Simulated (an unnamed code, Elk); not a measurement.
## Cost against accuracy in the optics of RbLuSeS (model structure)

Settings are changed, step by step, from a base run on RbLuSeS (model structure). The cell was made here by substitution or stacking, whether or not such a phase is known. It was built so: 1 of the 2 Se atoms of the cell replaced by S in the R-3m structure of RbLuSe2. The cell is first relaxed with the unnamed code.

Main program and level: Elk 11.2.3 (patched build); DFT, LDA, all-electron APW+lo, Dirac cores, scalar-relativistic bands, independent-particle optical response without local fields.

### 1. Set-up

The structure is trigonal, space group R3m (No. 160). The conventional cell has a = 4.043 Å, b = 4.043 Å, c = 23.121 Å, α = 90.00°, β = 90.00°, γ = 120.00°. Lu has 3 S at 2.78 Å and 3 Se at 2.78 Å nearest. Nearest to Rb lie 3 Se at 3.31 Å and 3 S at 3.31 Å. Nearest to Se lie 3 Lu at 2.78 Å and 3 Rb at 3.31 Å. Nearest to S lie 3 Lu at 2.78 Å and 3 Rb at 3.31 Å. 1 of the 2 Se atoms of the cell replaced by S in the R-3m structure of RbLuSe2. Farther neighbours and most contacts between anions are not listed.

### 2. Relaxation

Spectra hang on bond lengths, so the cell is first brought to its minimum.

This step: DFT, LDA, plane-wave PAW, default files, scalar-relativistic, relaxation (unnamed code).

The input, input.yaml:

```yaml
crystal:
  lattice:
    - [2.02161893, 1.16718224, 7.70709377]
    - [-2.02161893, 1.16718224, 7.70709377]
    - [0.0, -2.33436447, 7.70709377]
  atoms:
    - { symbol: Lu, position: [0.5, 0.5, 0.5] }
    - { symbol: Rb, position: [0.0, 0.0, 0.0] }
    - { symbol: Se, position: [0.23179, 0.23179, 0.23179] }
    - { symbol: S, position: [0.76821, 0.76821, 0.76821] }
kpoints:
  mp_grid: { grid: [7, 7, 7] }
scf:
  occupations: { method: fermi_dirac, width: 0.05 }
hamiltonian:
  xc: lda
output:
  forces: true
  stress: true
relax:
  f_tol: 0.02
  max_steps: 50
  cell: {}
```

The run is started by

```bash
$ dft run input.yaml --threads 2 --pin off --max-ram 5120MiB --backend cpu --events-out ev --progress --plain --runs-dir out
```

Numbers of over 12 decimals in the logs are rounded to 6 here.

Log:

```text
[...]
cell:  # Å, volume = 102.9803 Å³
    - [1.979377, 1.142794, 7.587636]
    - [-1.979377, 1.142794, 7.587636]
    - [0, -2.285588, 7.587636]
  atoms:
    - { symbol: Lu, position: [0.496729, 0.496729, 0.496729] }
    - { symbol: Rb, position: [0.00215785, 0.00215785, 0.00215785] }
    - { symbol: Se, position: [0.231871, 0.231871, 0.231871] }
    - { symbol: S, position: [0.769243, 0.769243, 0.769243] }
[key lines of the parts left out:]
SCF converged after 7 iterations
Free energy (F): -23923.755015 eV
Fermi energy:    9.130278 eV
P = ⅓ Tr σ = 0.0096 GPa (0.096 kbar)
```

Wall time 50 s (2 threads of Arm Neoverse V2, shared host); peak memory 0.46 GiB; 98 s of CPU time.

Relaxation path:

```
step  energy less that of the first step (eV)  largest force component (eV/Å)  pressure (GPa)  volume (Å³)
   1                                   0.0000                          0.9493           -2.99       109.11
   2                                   0.0129                          1.3369            1.92       101.64
   3                                  -0.1130                          0.0692           -0.32       103.78
   4                                  -0.1141                          0.0653           -0.05       102.94
   5                                  -0.1145                          0.0085            0.01       102.98
  6*                                  -0.1138                          0.0086            0.01       102.98
```

Relaxation steps marked * repeat the geometry before them on a plane-wave basis chosen anew for their cell, so energy and pressure can jump there. Relaxation step 2 was tried and not accepted.

Forces are held to the 6 operations that the run works with; a distortion that breaks them can't arise in this run.

```
conventional cell, symmetrised  before   after  change
                         a (Å)   4.043   3.959  -2.1 %
                         b (Å)   4.043   3.959  -2.1 %
                         c (Å)  23.121  22.763  -1.5 %
              volume (Å³/atom)   27.28   25.75  -5.6 %
```

The atoms that moved most (Å, as changes of fractional coordinates times the final cell):

```csv
atom,dx,dy,dz,length
Lu1,0.000,0.000,-0.074,0.074
Rb2,0.000,0.000,0.049,0.049
S4,0.000,0.000,0.024,0.024
```

Final coordinates:

```xyz
4
Lattice="1.9794 1.1428 7.5876 -1.9794 1.1428 7.5876 0.0000 -2.2856 7.5876" Properties=species:S:1:pos:R:3 pbc="T T T"
Lu    0.0000    0.0000   11.3070
Rb    0.0000    0.0000    0.0491
Se    0.0000    0.0000    5.2781
S     0.0000    0.0000   17.5102
```

The relaxation ends with a largest force component of 0.0086 eV/Å and a pressure of 0.01 GPa.

### 3. Ground state

First the ground state: is it a metal or has it a gap?

This step: DFT, LDA, all-electron APW+lo, Dirac cores, scalar-relativistic bands, ground state (Elk 11.2.3 (patched build)).

The input, elk.in:

```
tasks
  0
  120

xctype
  3

nempty
  10

lorbcnd
  .true.

rgkmax
  7.0

swidth
  0.0018375

maxscl
  100

epsengy
  1e-05

sppath
  './'

avec
  3.7404809877 2.1595677082 14.3385531714
  -3.7404809877 2.1595677082 14.3385531714
  0.0000000000 -4.3191354072 14.3385531729

atoms
  4
  'Lu.in'
  1
  0.4967288538 0.4967288538 0.4967288538   0.000 0.000 0.000
  'Rb.in'
  1
  0.0021578470 0.0021578470 0.0021578470   0.000 0.000 0.000
  'Se.in'
  1
  0.2318707827 0.2318707827 0.2318707827   0.000 0.000 0.000
  'S.in'
  1
  0.7692425165 0.7692425165 0.7692425165   0.000 0.000 0.000

ngridk
  6 6 6

vkloff
  0.2500 0.5000 0.6250
```

The run is started by

```bash
$ OMP_NUM_THREADS=2 elk
```

Log:

```text
┌─────────────────────────┐
│ Elk code version 11.2.3 │
└─────────────────────────┘

All units are atomic (Hartree, Bohr, etc.)

┌─────────────────────────────────────────────────┐
│ Ground-state run starting from atomic densities │
└─────────────────────────────────────────────────┘

Lattice vectors :
   3.740480988       2.159567708       14.33855317
  -3.740480988       2.159567708       14.33855317
   0.000000000      -4.319135407       14.33855317

Reciprocal lattice vectors :
  0.8398900205      0.4849107295      0.1460673944
[...]
interstitial                :    6.052229729
 muffin-tins (core leakage)
  species : 1 (Lu)
[...]
species : 2 (Rb)
[...]
species : 3 (Se)
   atom 1                    :    32.60729809     (  0.5847526105E-04)
  species : 4 (S)
   atom 1                    :    14.58351753     (  0.6441135441E-04)
 total in muffin-tins        :    151.9477703
 total calculated charge     :    157.9973747
 total charge                :    158.0000000
 error                       :   0.2625298133E-02

┌──────────────────────────────┐
│ Self-consistent loop stopped │
└──────────────────────────────┘

Wrote STATE.OUT
[key lines of the parts left out:]
total energy                :     -20375.606967087
```

Numbers from this step:

- total energy: -20376 Ha
- Fermi energy: 5.103 eV
- DOS at the Fermi level: 2.93e-8 states/eV/cell
- gap on the k-mesh: 1.738 eV
- direct gap on the mesh: 2.586 eV

There is a gap, 1.74 eV on this mesh (points off the mesh can give less), so no carriers' term is needed.

### 4. Independent particles

The spectrum is a sum over vertical transitions between filled and empty bands at the fixed density, so many empty bands are needed.

This step: DFT, LDA, all-electron APW+lo, Dirac cores, scalar-relativistic bands, independent-particle optical response without local fields (Elk 11.2.3 (patched build)).

Edit elk.in of step 3 so:

```diff
@@ -1,4 +1,7 @@
 tasks
-  0
-  120
+  121
+
+optcomp
+  1 1
+  3 3
 
@@ -17,9 +20,7 @@
 swidth
-  0.0018375
+  0.0036749
 
-maxscl
-  100
-
-epsengy
-  1e-05
+wplot
+  400 100 0
+  0.0 1.10248
```

The run is started by

```bash
$ OMP_NUM_THREADS=2 elk
```

Log:

```text
┌─────────────────────────────────┐
│ Elk code version 11.2.3 started │
└─────────────────────────────────┘

┌────────────────────┐
│ Current task : 121 │
└────────────────────┘
Info(checkmt): changed muffin-tin radius of species 1 (Lu) from   2.8000 to   2.7881
Info(checkmt): changed muffin-tin radius of species 3 (Se) from   2.4000 to   2.3898

Info(findsymcrys): atomic basis shift (lattice) :
  0.5032711462      0.5032711462      0.5032711462
See GEOMETRY.OUT for new atomic positions

Info(dielectric):
 dielectric tensor written to EPSILON_ij.OUT
 optical conductivity written to SIGMA_ij.OUT
 for components
  i = 1, j = 1
  i = 3, j = 3

┌──────────────────┐
│ Elk code stopped │
└──────────────────┘
```

Numbers from this step:

```
electronic dielectric constant ε∞, mean over x, y and z (by symmetry where fewer were run) : 6.468
```

The Im ε has structure finer than the step of the table below, so its rows give means over 1 eV, whole bins alone (the curve runs from 0 to 23.6 eV). Peaks (eV: height): E ∥ x 3.3: 11.3, 7.0: 8.37; E ∥ z 3.3: 5.21, 4.2: 5.05, 6.1: 7.52, 7.3: 8.07.

Sum at mesh points, not converged in k; values under the direct gap are tails of Lorentzian lines. Im ε against photon energy; means over each step:

| photon energy (eV) | E ∥ x | E ∥ z |
| --- | --- | --- |
| 1 | 0.0725 | 0.0452 |
| 2 | 0.388 | 0.196 |
| 3 | 6.96 | 3.03 |
| 4 | 4.91 | 4.58 |
| 5 | 4.62 | 4.49 |
| 6 | 6.79 | 6.96 |
| 7 | 7.44 | 7.35 |
| 8 | 4.22 | 6.25 |
| 9 | 2.90 | 3.67 |
| 10 | 2.16 | 2.32 |
| 11 | 1.50 | 1.36 |
| 12 | 1.35 | 1.01 |
| 13 | 1.31 | 1.01 |
| 14 | 1.36 | 0.888 |
| 15 | 1.51 | 1.32 |
| 16 | 1.26 | 1.32 |
| 17 | 1.11 | 1.04 |
| 18 | 0.897 | 0.843 |
| 19 | 0.714 | 0.883 |
| 20 | 0.575 | 0.860 |
| 21 | 0.428 | 0.546 |
| 22 | 0.461 | 0.330 |
| 23 | 0.439 | 0.283 |

### 5. RPA with local fields

Local fields let the induced charge screen the field inside the cell, which as a rule lowers ε, most along directions where the density is uneven.

This step: DFT, LDA, all-electron APW+lo, Dirac cores, scalar-relativistic bands, RPA, optical limit (Elk 11.2.3 (patched build)).

Edit elk.in of step 4 so:

```diff
@@ -1,3 +1,9 @@
 tasks
-  121
+  320
+
+fxctype
+  1
+
+gmaxrf
+  2
```

The run is started by

```bash
$ OMP_NUM_THREADS=2 elk
```

Log:

```text
┌─────────────────────────────────┐
│ Elk code version 11.2.3 started │
└─────────────────────────────────┘

┌────────────────────┐
│ Current task : 320 │
└────────────────────┘
Info(checkmt): changed muffin-tin radius of species 1 (Lu) from   2.8000 to   2.7881
Info(checkmt): changed muffin-tin radius of species 3 (Se) from   2.4000 to   2.3898

Info(findsymcrys): atomic basis shift (lattice) :
  0.5032711462      0.5032711462      0.5032711462
See GEOMETRY.OUT for new atomic positions
```

The run was cut off at its time limit.

### 6. Broadening, 0.05 eV

Only the lines' width or shape changes, not the transitions.

This step: DFT, LDA, all-electron APW+lo, Dirac cores, scalar-relativistic bands, independent-particle optical response without local fields (Elk 11.2.3 (patched build)).

Edit elk.in of step 5 so:

```diff
@@ -1,9 +1,3 @@
 tasks
-  320
-
-fxctype
-  1
-
-gmaxrf
-  2
+  121
 
@@ -26,3 +20,3 @@
 swidth
-  0.0036749
+  0.0018375
```

The run is started by

```bash
$ OMP_NUM_THREADS=2 elk
```

Log:

```text
┌─────────────────────────────────┐
│ Elk code version 11.2.3 started │
└─────────────────────────────────┘

┌────────────────────┐
│ Current task : 121 │
└────────────────────┘
Info(checkmt): changed muffin-tin radius of species 1 (Lu) from   2.8000 to   2.7881
Info(checkmt): changed muffin-tin radius of species 3 (Se) from   2.4000 to   2.3898

Info(findsymcrys): atomic basis shift (lattice) :
  0.5032711462      0.5032711462      0.5032711462
See GEOMETRY.OUT for new atomic positions

Info(dielectric):
 dielectric tensor written to EPSILON_ij.OUT
 optical conductivity written to SIGMA_ij.OUT
 for components
  i = 1, j = 1
  i = 3, j = 3

┌──────────────────┐
│ Elk code stopped │
└──────────────────┘
```

This step gave:

| Quantity | Value |
| --- | --- |
| electronic dielectric constant ε∞, mean over x, y and z (by symmetry where fewer were run) | 6.470 |

The Im ε, E ∥ x has structure finer than the step of the table below, so its rows give means over 1 eV, whole bins alone (the curve runs from 0 to 23.6 eV). Peaks (eV: height): base run 3.3: 11.3, 7.0: 8.37; broadening, 0.05 eV 3.3: 13.8, 7.0: 9.14.

The runs together, line E ∥ x. The Im ε, E ∥ x by photon energy; means over each step:

| photon energy (eV) | base run | broadening, 0.05 eV |
| --- | --- | --- |
| 1 | 0.0725 | 0.0363 |
| 2 | 0.388 | 0.202 |
| 3 | 6.96 | 7.38 |
| 4 | 4.91 | 4.81 |
| 5 | 4.62 | 4.59 |
| 6 | 6.79 | 6.92 |
| 7 | 7.44 | 7.64 |
| 8 | 4.22 | 4.19 |
| 9 | 2.90 | 2.90 |
| 10 | 2.16 | 2.13 |
| 11 | 1.50 | 1.47 |
| 12 | 1.35 | 1.33 |
| 13 | 1.31 | 1.31 |
| 14 | 1.36 | 1.36 |
| 15 | 1.51 | 1.53 |
| 16 | 1.26 | 1.26 |
| 17 | 1.11 | 1.11 |
| 18 | 0.897 | 0.894 |
| 19 | 0.714 | 0.712 |
| 20 | 0.575 | 0.573 |
| 21 | 0.428 | 0.416 |
| 22 | 0.461 | 0.461 |
| 23 | 0.439 | 0.442 |

ε∞ stays at 6.47.

### 7. Loss at finite momentum

The inverse dielectric function at finite momentum is what electrons and inelastic X-rays measure.

This step: DFT, LDA, all-electron APW+lo, Dirac cores, scalar-relativistic bands, RPA, finite momentum transfer (Elk 11.2.3 (patched build)).

Edit elk.in of step 6 so:

```diff
@@ -1,7 +1,12 @@
 tasks
-  121
+  320
 
-optcomp
-  1 1
-  3 3
+fxctype
+  1
+
+gmaxrf
+  2
+
+vecql
+  0.3333333333 0.0000000000 0.0000000000
 
@@ -20,3 +25,3 @@
 swidth
-  0.0018375
+  0.0036749
```

The run is started by

```bash
$ OMP_NUM_THREADS=2 elk
```

Log:

```text
┌─────────────────────────────────┐
│ Elk code version 11.2.3 started │
└─────────────────────────────────┘

┌────────────────────┐
│ Current task : 320 │
└────────────────────┘
Info(checkmt): changed muffin-tin radius of species 1 (Lu) from   2.8000 to   2.7881
Info(checkmt): changed muffin-tin radius of species 3 (Se) from   2.4000 to   2.3898

Info(findsymcrys): atomic basis shift (lattice) :
  0.5032711462      0.5032711462      0.5032711462
See GEOMETRY.OUT for new atomic positions
```

The run was cut off at its time limit.

### 8. ALDA kernel

The adiabatic LDA kernel adds short-range exchange and correlation to the response; in crystals it binds no excitons.

This step: DFT, LDA, all-electron APW+lo, Dirac cores, scalar-relativistic bands, linear-response TDDFT with the ALDA kernel, optical limit (Elk 11.2.3 (patched build)).

Edit elk.in of step 7 so:

```diff
@@ -4,3 +4,3 @@
 fxctype
-  1
+  3
 
@@ -9,4 +9,5 @@
 
-vecql
-  0.3333333333 0.0000000000 0.0000000000
+optcomp
+  1 1
+  3 3
```

The run is started by

```bash
$ OMP_NUM_THREADS=2 elk
```

Log:

```text
┌─────────────────────────────────┐
│ Elk code version 11.2.3 started │
└─────────────────────────────────┘

Info(elk): several copies of Elk may be running in this path
(this could be intentional, or result from a previous crash,
 or arise from an incorrect MPI compilation)

┌────────────────────┐
│ Current task : 320 │
└────────────────────┘
Info(checkmt): changed muffin-tin radius of species 1 (Lu) from   2.8000 to   2.7881
Info(checkmt): changed muffin-tin radius of species 3 (Se) from   2.4000 to   2.3898

Info(findsymcrys): atomic basis shift (lattice) :
  0.5032711462      0.5032711462      0.5032711462
See GEOMETRY.OUT for new atomic positions
```

The run was cut off at its time limit.

### 9. One more variant

In this try the input is made faulty on purpose, to show what that does.

This step: DFT, LDA, all-electron APW+lo, Dirac cores, scalar-relativistic bands, RPA, optical limit (Elk 11.2.3 (patched build)).

Edit elk.in of step 8 so:

```diff
@@ -4,3 +4,3 @@
 fxctype
-  3
+  77
```

The run is started by

```bash
$ OMP_NUM_THREADS=2 elk
```

Log:

```text

```

The run was cut off at its time limit.

The fault put into the input: a kernel number that the program lacks.

The cure is a kernel that the program knows, such as RPA or ALDA.

(Part 1 of 2 ends here.)

[Machine, clock and banner lines and Python warnings are left out of the logs.]

[Logs are printed without paths, hosts, clocks, repeated set-up lines and the standing remarks that a program may print on its own settings, such as how far it seeks lower states.]

[Hosts, paths, dates, database ids (printed as entryN), source tags and the programs' standing remarks are cut or masked in the printed files.]
